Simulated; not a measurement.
## Mg_Si (site 1) in CaMg3Si4O12 (C2), charge 0

Wanted: the geometry of Mg_Si (site 1) at charge 0 in CaMg3Si4O12 (C2), and the states that it brings. We take a cell of 80 host atoms with 1 Si taken out and 1 Mg put in.

Calculated with an electronic-structure code; plane-wave PAW DFT, PBEsol; relaxation and single points of a defect supercell.

### 1. Starting point

The cell holds 80 atoms: 4 Ca, 13 Mg, 15 Si and 48 O. Its edges and angles: a = 10.321 Å, b = 9.607 Å, c = 13.176 Å, α = 51.0°, β = 61.9°, γ = 82.7°. It derives from CaMg3Si4O12 (space group C2). Nearest the centre at fractional (0.603, 0.408, 0.302): Mg27 at 0.00 Å, O59 at 1.60 Å, O43 at 1.62 Å, O75 at 1.66 Å, O71 at 1.68 Å, Ca1 at 3.01 Å, Si23 at 3.08 Å, Si22 at 3.12 Å.

Screening for the image-charge correction: ε∞ = principal values (2.94, 2.96, 3.04), ε0 = principal values (7.02, 8.02, 8.51), from a response run on this crystal (DFPT, PBEsol) at that run's own cell.

The cell's shortest repeat is 9.6 Å.

Spin is on, and the cell's moment is fixed at 2 μB.

### 2. Relaxing the atoms, PBEsol

Each atom starts 0.05 Å or so off its site in a random direction. Forces are taken at one point at (¼, ¼, ¼). The moment is locked at 2 μB to get this spin state; other moments, where tried, are runs of their own.

A first try with fixed occupations did not converge (181 cycles in all, 5 min). This run has a Fermi–Dirac width of 0.01 eV.

Contents of q0_M2.relax_smeared/input.yaml:

```yaml
crystal:
  lattice:
    - [-1.56522574, 8.88673613, 5.01060885]
    - [8.16220748, 0.0, 5.06687067]
    - [9.72743322, 8.88673613, 0.05626182]
  atoms:
    - { symbol: Ca, position: [0.40057932, 0.09942068, 0.40057932] }
    - { symbol: Ca, position: [0.40057932, 0.09942068, 0.90057932] }
    - { symbol: Ca, position: [0.90057932, 0.59942068, 0.40057932] }
    - { symbol: Ca, position: [0.90057932, 0.59942068, 0.90057932] }
    - { symbol: Mg, position: [0.20434025, 0.29565975, 0.20434025] }
    - { symbol: Mg, position: [0.20434025, 0.29565975, 0.70434025] }
    - { symbol: Mg, position: [0.70434025, 0.79565975, 0.20434025] }
    - { symbol: Mg, position: [0.70434025, 0.79565975, 0.70434025] }
    - { symbol: Mg, position: [0.04814516, 0.95185484, 0.04814516] }
    - { symbol: Mg, position: [0.04814516, 0.95185484, 0.54814516] }
    - { symbol: Mg, position: [0.54814516, 0.45185484, 0.04814516] }
    - { symbol: Mg, position: [0.54814516, 0.45185484, 0.54814516] }
    - { symbol: Mg, position: [0.37229638, 0.62770362, 0.37229638] }
    - { symbol: Mg, position: [0.37229638, 0.62770362, 0.87229638] }
    - { symbol: Mg, position: [0.87229638, 0.12770362, 0.37229638] }
    - { symbol: Mg, position: [0.87229638, 0.12770362, 0.87229638] }
    - { symbol: Si, position: [0.14703778, 0.34875196, 0.44414835] }
    - { symbol: Si, position: [0.14703778, 0.34875196, 0.94414835] }
    - { symbol: Si, position: [0.64703778, 0.84875196, 0.44414835] }
    - { symbol: Si, position: [0.64703778, 0.84875196, 0.94414835] }
    - { symbol: Si, position: [0.44414835, 0.06006191, 0.14703778] }
    - { symbol: Si, position: [0.44414835, 0.06006191, 0.64703778] }
    - { symbol: Si, position: [0.94414835, 0.56006191, 0.14703778] }
    - { symbol: Si, position: [0.94414835, 0.56006191, 0.64703778] }
    - { symbol: Si, position: [0.10340743, 0.90791398, 0.30247224] }
    - { symbol: Si, position: [0.10340743, 0.90791398, 0.80247224] }
    - { symbol: Si, position: [0.60340743, 0.40791398, 0.30247224] }
    - { symbol: Si, position: [0.60340743, 0.40791398, 0.80247224] }
    - { symbol: Si, position: [0.30247224, 0.68620635, 0.10340743] }
    - { symbol: Si, position: [0.30247224, 0.68620635, 0.60340743] }
    - { symbol: Si, position: [0.80247224, 0.18620635, 0.10340743] }
    - { symbol: Si, position: [0.80247224, 0.18620635, 0.60340743] }
    - { symbol: O, position: [0.18391684, 0.2127018, 0.4063647] }
    - { symbol: O, position: [0.18391684, 0.2127018, 0.9063647] }
    - { symbol: O, position: [0.68391684, 0.7127018, 0.4063647] }
    - { symbol: O, position: [0.68391684, 0.7127018, 0.9063647] }
    - { symbol: O, position: [0.4063647, 0.19701666, 0.18391684] }
    - { symbol: O, position: [0.4063647, 0.19701666, 0.68391684] }
    - { symbol: O, position: [0.9063647, 0.69701666, 0.18391684] }
    - { symbol: O, position: [0.9063647, 0.69701666, 0.68391684] }
    - { symbol: O, position: [0.06554872, 0.04019463, 0.3446763] }
    - { symbol: O, position: [0.06554872, 0.04019463, 0.8446763] }
    - { symbol: O, position: [0.56554872, 0.54019463, 0.3446763] }
    - { symbol: O, position: [0.56554872, 0.54019463, 0.8446763] }
    - { symbol: O, position: [0.3446763, 0.54958035, 0.06554872] }
    - { symbol: O, position: [0.3446763, 0.54958035, 0.56554872] }
    - { symbol: O, position: [0.8446763, 0.04958035, 0.06554872] }
    - { symbol: O, position: [0.8446763, 0.04958035, 0.56554872] }
    - { symbol: O, position: [0.23958827, 0.37304052, 0.00408905] }
    - { symbol: O, position: [0.23958827, 0.37304052, 0.50408905] }
    - { symbol: O, position: [0.73958827, 0.87304052, 0.00408905] }
    - { symbol: O, position: [0.73958827, 0.87304052, 0.50408905] }
    - { symbol: O, position: [0.00408905, 0.38328216, 0.23958827] }
    - { symbol: O, position: [0.00408905, 0.38328216, 0.73958827] }
    - { symbol: O, position: [0.50408905, 0.88328216, 0.23958827] }
    - { symbol: O, position: [0.50408905, 0.88328216, 0.73958827] }
    - { symbol: O, position: [0.01344268, 0.90595329, 0.23249688] }
    - { symbol: O, position: [0.01344268, 0.90595329, 0.73249688] }
    - { symbol: O, position: [0.51344268, 0.40595329, 0.23249688] }
    - { symbol: O, position: [0.51344268, 0.40595329, 0.73249688] }
    - { symbol: O, position: [0.23249688, 0.84810715, 0.01344268] }
    - { symbol: O, position: [0.23249688, 0.84810715, 0.51344268] }
    - { symbol: O, position: [0.73249688, 0.34810715, 0.01344268] }
    - { symbol: O, position: [0.73249688, 0.34810715, 0.51344268] }
    - { symbol: O, position: [0.45978569, 0.79368823, 0.05974129] }
    - { symbol: O, position: [0.45978569, 0.79368823, 0.55974129] }
    - { symbol: O, position: [0.95978569, 0.29368823, 0.05974129] }
    - { symbol: O, position: [0.95978569, 0.29368823, 0.55974129] }
    - { symbol: O, position: [0.05974129, 0.68678478, 0.45978569] }
    - { symbol: O, position: [0.05974129, 0.68678478, 0.95978569] }
    - { symbol: O, position: [0.55974129, 0.18678478, 0.45978569] }
    - { symbol: O, position: [0.55974129, 0.18678478, 0.95978569] }
    - { symbol: O, position: [0.28693546, 0.96796815, 0.1809872] }
    - { symbol: O, position: [0.28693546, 0.96796815, 0.6809872] }
    - { symbol: O, position: [0.78693546, 0.46796815, 0.1809872] }
    - { symbol: O, position: [0.78693546, 0.46796815, 0.6809872] }
    - { symbol: O, position: [0.1809872, 0.56410919, 0.28693546] }
    - { symbol: O, position: [0.1809872, 0.56410919, 0.78693546] }
    - { symbol: O, position: [0.6809872, 0.06410919, 0.28693546] }
    - { symbol: O, position: [0.6809872, 0.06410919, 0.78693546] }
  supercell: [1, 1, 1]
  defects: [{ substitution: { at: 26, symbol: Mg } }]
basis:
  ecutwfc: 420
  xc_grid: 2
hamiltonian:
  xc: pbesol
kpoints:
  mp_grid: { grid: [1, 1, 1], shift: [0.25, 0.25, 0.25] }
magnetization:
  spin_polarized: true
  initial_magnetization: 2
  spin_locking: { lock_magnetization: hard }
scf:
  occupations: { method: fermi_dirac, width: 0.01 }
  max_iter: 100
output:
  forces: true
  charged_corrections:
    epsilon: [[2.95, 0.0, 0.03], [0.0, 2.96, 0.0], [0.03, 0.0, 3.03]]
    static_epsilon: [[8.32, 0.0, -0.49], [0.0, 8.02, 0.0], [-0.49, 0.0, 7.21]]
relax:
  f_tol: 0.02
  max_steps: 80
  random_displacement: { amplitude: 0.05, seed: 2411 }
checkpoint:
  write: "../q0_M2.relax_smeared.run"
  compress: false
  write_wavefunctions: true
  write_every: 100000
```

The run is started by

```bash
$ dft run input.yaml --threads 4 --pin off --max-ram 7536MiB --backend cpu --events-out ev --progress --plain --runs-dir out
```

Numbers of over 12 decimals in the logs are rounded to 6 here.

The log of the run:

```text
[... repeated set-up lines and file paths are left out, and long positions are rounded to six places ...]
Engine: dft, aarch64-unknown-linux-gnu
Pseudopotentials: kind: paw
Pseudopotential: Ca, paw, valence charge 10, recommended cutoff 420 eV (normal), Ca.paw
Pseudopotential: Mg, paw, valence charge 10, recommended cutoff 420 eV (normal), Mg.paw
Pseudopotential: Si, paw, valence charge 4, recommended cutoff 420 eV (normal), Si.paw
Pseudopotential: O, paw, valence charge 6, recommended cutoff 420 eV (normal), O.paw
Functional definition: PBEsol
  exchange = pbesol_x
  correlation = pbesol_c
Crystal: 80 atoms, lattice volume = 867.851 Å³
Basis set: ecut = 420 eV, 16945 PW (Γ), exchange–correlation on 144×144×180 points (8 copies of the dense FFT grid, shifted against one another)
Bands: 340, of which v1, the nominal top of the filled ones, is band 259 counted from 1 (258 counted from 0)
Symmetry: 1 space group operations
k-points: 1
Non-local potential: Ca, projectors of the file, l = 0: 3, l = 1: 2, l = 2: 2
Non-local potential: Mg, projectors of the file, l = 0: 3, l = 1: 2, l = 2: 1
Non-local potential: Si, projectors of the file, l = 0: 2, l = 1: 2, l = 2: 2
Non-local potential: O, projectors of the file, l = 0: 2, l = 1: 2, l = 2: 1
PAW form: soft (Blöchl's): semilocal exchange-correlation on the pseudo side does not see the compensation charge
PAW frozen core: Ca, regenerated for the run's functional, and the local potential with it (the file was generated under x = pbe(κ = 0.804, μ = 0.219515), c = pbe(β = 0.066725))
PAW frozen core: Mg, regenerated for the run's functional, and the local potential with it (the file was generated under x = pbe(κ = 0.804, μ = 0.219515), c = pbe(β = 0.066725))
PAW frozen core: Si, regenerated for the run's functional, and the local potential with it (the file was generated under x = pbe(κ = 0.804, μ = 0.219515), c = pbe(β = 0.066725))
PAW frozen core: O, regenerated for the run's functional, and the local potential with it (the file was generated under x = pbe(κ = 0.804, μ = 0.219515), c = pbe(β = 0.066725))
PAW one-centre angular grid: Ca, 110 points (default); XC on 64 Gauss nodes
PAW one-centre angular grid: Mg, 110 points (default); XC on 64 Gauss nodes
PAW one-centre angular grid: Si, 110 points (default); XC on 64 Gauss nodes
PAW one-centre angular grid: O, 110 points (default); XC on 64 Gauss nodes
Initial density: superposition of atomic densities (chi_scale 0.1, normalization cell, long waves kept (reshape's long-wave potential 0.25 eV rms))
Starting moments: Σ|m| = 2 μB on 80 of 80 sites
Initial wavefunctions: pseudopotential atomic-orbital guess
Functional: x = pbesol(κ = 0.804, μ = 0.123457), c = pbesol(β = 0.046)
SCF iter   1: F=—  HF=-68412.566610 eV  |F-HF|=—  |Δ(HF+E_count)|=         —  Δρ=5.04e-2 (↑4.69e-2 ↓5.04e-2)  dr2=1.30e2  dr2_m=4.30e-1  M=2.000 μB ∫|m|=2.052 μB  β_m=0.30  ethr=3.10e-3  ⟨swp⟩=8.0  Hψ=3230  notcnv=0  defer=108
preconditioner: auto → Resta (q_TF=auto, 2.503 Å⁻¹)  ε∞=3.5  [insulator: Δε(μ)=0.026 eV  Ē_g=15.995 eV  σ=0.010 eV  W_gap=0.57  n_scr=224 (ndim 8)  ℏωp=25.4 eV  f_vac=0.000  D(μ)=34.01/eV (n_scr^D=284)  ε∞_Penn≈3.5]
spin=Collinear: Resta preconditioning applied to the charge; magnetization (m = ρ↑ − ρ↓) channel mixes plain (no charge-response kernel on spin).
SCF iter   2: F=—  HF=-68387.867466 eV  |F-HF|=—  |Δ(HF+E_count)|=    2.47e1  Δρ=3.37e-2 (↑2.95e-2 ↓3.37e-2)  dr2=4.68e1  dr2_m=5.10e-1  M=2.000 μB ∫|m|=2.104 μB  β_m=0.47  ethr=3.10e-3  ⟨swp⟩=3.0  Hψ=1218  notcnv=0  defer=146
SCF iter   3: F=—  HF=-68376.723748 eV  |F-HF|=—  |Δ(HF+E_count)|=    1.11e1  Δρ=2.97e-2 (↑1.61e-2 ↓2.97e-2)  dr2=2.28e1  dr2_m=7.50e-1  M=2.000 μB ∫|m|=2.236 μB  β_m=0.43  ethr=3.10e-3  ⟨swp⟩=4.0  Hψ=1275  notcnv=0  defer=142
SCF iter   4: F=—  HF=-68374.580723 eV  |F-HF|=—  |Δ(HF+E_count)|=    2.14e0  Δρ=2.72e-2 (↑7.42e-3 ↓2.72e-2)  dr2=1.17e1  dr2_m=1.35e0  M=2.000 μB ∫|m|=2.244 μB  β_m=0.44  ethr=3.10e-3  ⟨swp⟩=2.5  Hψ=1081  notcnv=0  defer=152
SCF iter   5: F=—  HF=-68374.503054 eV  |F-HF|=—  |Δ(HF+E_count)|=   7.77e-2  Δρ=2.59e-2 (↑6.91e-3 ↓2.59e-2)  dr2=1.05e1  dr2_m=1.07e0  M=2.000 μB ∫|m|=2.262 μB  β_m=0.38  ethr=2.25e-3  ⟨swp⟩=2.0  Hψ=846  notcnv=0  defer=152
SCF iter   6: F=—  HF=-68373.717416 eV  |F-HF|=—  |Δ(HF+E_count)|=   7.86e-1  Δρ=1.44e-2 (↑5.46e-3 ↓1.44e-2)  dr2=3.61e0  dr2_m=3.07e-1  M=2.000 μB ∫|m|=2.143 μB  β_m=0.39  ethr=2.02e-3  ⟨swp⟩=2.0  Hψ=786  notcnv=0  defer=152
SCF iter   7: F=—  HF=-68373.691932 eV  |F-HF|=—  |Δ(HF+E_count)|=   2.55e-2  Δρ=1.58e-2 (↑2.89e-3 ↓1.58e-2)  dr2=3.03e0  dr2_m=4.76e-1  M=2.000 μB ∫|m|=2.178 μB  β_m=0.32  ethr=6.97e-4  ⟨swp⟩=3.0  Hψ=830  notcnv=0  defer=152
SCF iter   8: F=—  HF=-68373.594270 eV  |F-HF|=—  |Δ(HF+E_count)|=   9.77e-2  Δρ=1.05e-2 (↑1.96e-3 ↓1.05e-2)  dr2=1.52e0  dr2_m=2.20e-1  M=2.000 μB ∫|m|=2.150 μB  β_m=0.36  ethr=5.84e-4  ⟨swp⟩=2.0  Hψ=797  notcnv=0  defer=152
SCF iter   9: F=—  HF=-68373.584651 eV  |F-HF|=—  |Δ(HF+E_count)|=   9.62e-3  Δρ=9.92e-3 (↑1.29e-3 ↓9.92e-3)  dr2=9.14e-1  dr2_m=1.93e-1  M=2.000 μB ∫|m|=2.165 μB  β_m=0.31  ethr=2.93e-4  ⟨swp⟩=2.0  Hψ=664  notcnv=0  defer=152
[...]
relax step   6: F+E_penalty+E_count = -68378.98484635 eV  Δ(F+E_penalty+E_count) = -8.345e-2 eV  max|allowed force component| = 1.141e-1 eV/Å  Δτ_max = 0.0952 Å  (21 SCF iters, accepted)
relax step   7: F+E_penalty+E_count = -68378.99352674 eV  Δ(F+E_penalty+E_count) = -8.680e-3 eV  max|allowed force component| = 9.600e-2 eV/Å  Δτ_max = 0.0218 Å  (14 SCF iters, dr2 threshold 8.14e-7 eV, accepted)
relax step   8: F+E_penalty+E_count = -68378.92897173 eV  Δ(F+E_penalty+E_count) = +6.456e-2 eV  max|allowed force component| = 3.148e-1 eV/Å  Δτ_max = 0.1500 Å  (16 SCF iters, dr2 threshold 7.79e-7 eV, rejected (line search))
relax step   9: F+E_penalty+E_count = -68379.00760914 eV  Δ(F+E_penalty+E_count) = -1.408e-2 eV  max|allowed force component| = 4.926e-2 eV/Å  Δτ_max = 0.0539 Å  (19 SCF iters, accepted)
relax step  10: F+E_penalty+E_count = -68379.00910692 eV  Δ(F+E_penalty+E_count) = -1.498e-3 eV  max|allowed force component| = 3.173e-2 eV/Å  Δτ_max = 0.0166 Å  (13 SCF iters, dr2 threshold 6.39e-7 eV, accepted)
relax step  11: F+E_penalty+E_count = -68379.00361830 eV  Δ(F+E_penalty+E_count) = +5.489e-3 eV  max|allowed force component| = 7.880e-2 eV/Å  Δτ_max = 0.0873 Å  (17 SCF iters, rejected (line search))
relax step  12: F+E_penalty+E_count = -68379.01155392 eV  Δ(F+E_penalty+E_count) = -2.447e-3 eV  max|allowed force component| = 2.492e-2 eV/Å  Δτ_max = 0.0395 Å  (18 SCF iters, accepted)
relax step  13: F+E_penalty+E_count = -68379.01157503 eV  Δ(F+E_penalty+E_count) = -2.111e-5 eV  max|allowed force component| = 4.317e-2 eV/Å  Δτ_max = 0.0042 Å  (14 SCF iters, accepted)
relax step  14: F+E_penalty+E_count = -68379.01131774 eV  Δ(F+E_penalty+E_count) = +2.573e-4 eV  max|allowed force component| = 2.223e-2 eV/Å  Δτ_max = 0.0190 Å  (13 SCF iters, dr2 threshold 1.15e-6 eV, rejected (line search))
[...]
relax step  15: F+E_penalty+E_count = -68379.01191378 eV  Δ(F+E_penalty+E_count) = -3.387e-4 eV  max|allowed force component| = 9.594e-3 eV/Å  Δτ_max = 0.0083 Å  (14 SCF iters, accepted)
NSCF: frozen V_eff on 1 k-points
the band table was solved once a step of the walk had ended and its energy, with any forces and stress, was formed, with the checks that follow a solve (2707 applications of the Hamiltonian). They found nothing against the state; [...]
SCF converged after 14 iterations
Stability checked in part: among states of this total moment the steps that led to this state did not find it unstable. No probe was made; neither looks for a lower state of another moment (fixed_total_moment; see scf.lower_state_search)
Magnetization: 2.0000 μB (260.0000 up, 258.0000 down)
Absolute magnetization: 2.1429 μB (∫|ρ↑−ρ↓|, with the PAW one-centre terms)
Spin contamination: 0.0044 ħ² per cell (⟨S²⟩ above its minimum at these occupations)
Per-site moments (μB) at R_I (Å): [(-0.00078506, 0.926468), (0.00027631, 0.919143), (0.000138064, 0.924836), [... 77 left out ...]
Free energy (F): -68379.011914 eV
Harris-Foulkes:  -68379.011914 eV  (|F-HF|=3.54e-9)
Internal energy: -68378.999581 eV  (E = F + TS)
E sigma→0 (E₀):  -68379.005747 eV
Entropy (-TS):   -0.012333 eV (-0.154 meV/atom)
Fermi energy:    5.691358 (↑ 8.236257, ↓ 5.691357) eV
--- Per-component energies (eV) ---
  E_band       = -5111.900824
  E_kinetic    = 11320.434724
  E_local      = -41303.255172  (includes V_loc(G=0)·N_el)
  E_nonlocal   = 4188.976616
  E_hartree    = 14749.316974
  E_xc         = -5292.428645
  E_vxc        = -6433.677751  (∫ρ·V_xc dr)
  E_paw        = -21825.742741  (= ΣΔE_a)
  E_vpaw       = -2383.134615  (= ΣTr[D̂ρ^β])
  E_aug_tail   = 0.120816  (compensation charges beyond the density's cutoff)
  E_ewald      = -30219.829769
  E_core_change = 3.407616  (= ΣΔE_core)
  E_smearing   = -0.012333  (= −TS)
  E_closure    = -0.000000  (closes the sum)
  Σ components = -68379.011914   (vs F -68379.011914, Δ=0.00e0)
--- Forces (eV/Å), atoms counted from 1 ---
  atom   1  Ca    -0.00098808     0.00020012    -0.00246719
  atom   2  Ca    -0.00338214     0.00630617    -0.00959375
  [... 4 atoms left out ...]
  atom   7  Mg     0.00009624    -0.00131306     0.00034978
  [... 5 atoms left out ...]
  atom  13  Mg     0.00044755    -0.00057033    -0.00159024
  [... 8 atoms left out ...]
  atom  22  Si    -0.00294627    -0.00061316     0.00368713
  atom  23  Si     0.00321308     0.00194518     0.00062977
  [... 3 atoms left out ...]
  atom  27  Mg    -0.00162637    -0.00134875     0.00430934
  [... 15 atoms left out ...]
  atom  43  O      0.00158428     0.00203169     0.00122638
  [... 15 atoms left out ...]
  atom  59  O     -0.00001344    -0.00187766    -0.00409000
  [... 11 atoms left out ...]
  atom  71  O      0.00037778     0.00027388    -0.00265282
  [... 3 atoms left out ...]
  atom  75  O      0.00370139     0.00459323    -0.00263207
  [... 5 atoms left out ...]
  max |Σ_I F_I| component: 3.61e-5 eV/Å
--- Band table (eV) ---
  k-point 0 ↑: bands = ["-66.9802", "-66.9425", "-66.7958", "-66.5735", [... 332 left out ...] "16.9570", "16.9756", "17.0244", "17.1248"]
  k-point 0 ↓: bands = ["-66.9802", "-66.9427", "-66.7959", "-66.5739", [... 332 left out ...] "16.9672", "16.9901", "17.0394", "17.1334"]
--- Relaxed structure (15 steps of the walk, 11 accepted, 0 SCFs on fresh bases) ---
  F+E_penalty+E_count = -68379.01191378 eV   max|allowed force component| = 9.594e-3 eV/Å
  atoms:
    - { symbol: Ca, position: [0.401435, 0.094034, 0.401583] }
    - { symbol: Ca, position: [0.405158, 0.101758, 0.891858] }
    [... 4 atoms left out ...]
    - { symbol: Mg, position: [0.704871, 0.803012, 0.198317] }
    [... 5 atoms left out ...]
    - { symbol: Mg, position: [0.377224, 0.638362, 0.367712] }
    [... 8 atoms left out ...]
    - { symbol: Si, position: [0.459995, 0.058609, 0.639500] }
    - { symbol: Si, position: [0.967067, 0.576879, 0.124530] }
    [... 3 atoms left out ...]
    - { symbol: Mg, position: [0.631437, 0.410765, 0.297225] }
    [... 15 atoms left out ...]
    - { symbol: O, position: [0.564664, 0.561112, 0.345316] }
    [... 15 atoms left out ...]
    - { symbol: O, position: [0.515972, 0.397186, 0.222653] }
    [... 11 atoms left out ...]
    - { symbol: O, position: [0.596584, 0.155793, 0.467136] }
    [... 3 atoms left out ...]
    - { symbol: O, position: [0.828430, 0.520400, 0.121457] }
    [... 5 atoms left out ...]
```

The job ended after 10 min (4 threads of Arm Neoverse V2, shared host; peak memory 3.4 GiB).

The steps of the relaxation:

| step | energy less that of the first step (eV) | largest force component (eV/Å) |
| --- | --- | --- |
| 1 | 0.0000 | 10.6550 |
| 2 | -3.1146 | 5.6650 |
| 3 | -4.9693 | 2.1020 |
| 4 | -5.3485 | 0.3924 |
| 5 | -5.1272 | 0.6378 |
| 6 | -5.4320 | 0.1141 |
| 7 | -5.4407 | 0.0960 |
| 8 | -5.3761 | 0.3148 |
| 9 | -5.4548 | 0.0493 |
| 10 | -5.4563 | 0.0317 |
| 11 | -5.4508 | 0.0788 |
| 12 | -5.4587 | 0.0249 |
| 13 | -5.4587 | 0.0432 |
| 14 | -5.4585 | 0.0222 |
| 15 | -5.4591 | 0.0096 |

Relaxation steps 5, 8, 11, 14 were tried and not accepted.

The atoms that moved most (Å, from the sites as typed, ahead of the random displacement, the mean shift of all atoms taken out):

| atom | dx | dy | dz | length |
| --- | --- | --- | --- | --- |
| O75 | -0.213 | -0.158 | 0.474 | 0.543 |
| O70 | -0.120 | 0.344 | 0.355 | 0.509 |
| O71 | -0.236 | 0.395 | 0.032 | 0.462 |
| Mg27 | -0.069 | 0.205 | 0.159 | 0.268 |
| Mg15 | 0.183 | -0.092 | -0.160 | 0.259 |
| Si23 | -0.115 | 0.006 | 0.203 | 0.233 |
| Mg14 | 0.150 | -0.107 | -0.137 | 0.230 |
| O74 | -0.079 | -0.081 | 0.199 | 0.229 |

The largest force component ends at 0.0096 eV/Å, within the tolerance of 0.02 eV/Å. The energy fell by 5.46 eV, counted from the randomly displaced start.

Neighbours of Mg27 at the end:

| atom | distance (Å) |
| --- | --- |
| O43 | 1.858 |
| O75 | 1.910 |
| O71 | 1.924 |
| O59 | 1.925 |
| Si23 | 3.023 |
| Si22 | 3.117 |
| Mg7 | 3.176 |
| Ca1 | 3.206 |
| O64 | 3.224 |
| Mg12 | 3.224 |

(Part 1 of 2 ends here.)

[Logs are printed without paths, hosts, clocks, repeated set-up lines and the standing remarks that a program may print on its own settings, such as how far it seeks lower states.]

[Hosts, paths, dates, database ids (printed as entryN), source tags and the programs' standing remarks are cut or masked in the printed files.]

[A defect's name tells the site on which it was built; relaxed atoms can leave that site.]

[For some hosts the program warned that the k-mesh of the response run may be too coarse for force constants and the static dielectric constant; such warnings are not shown here.]
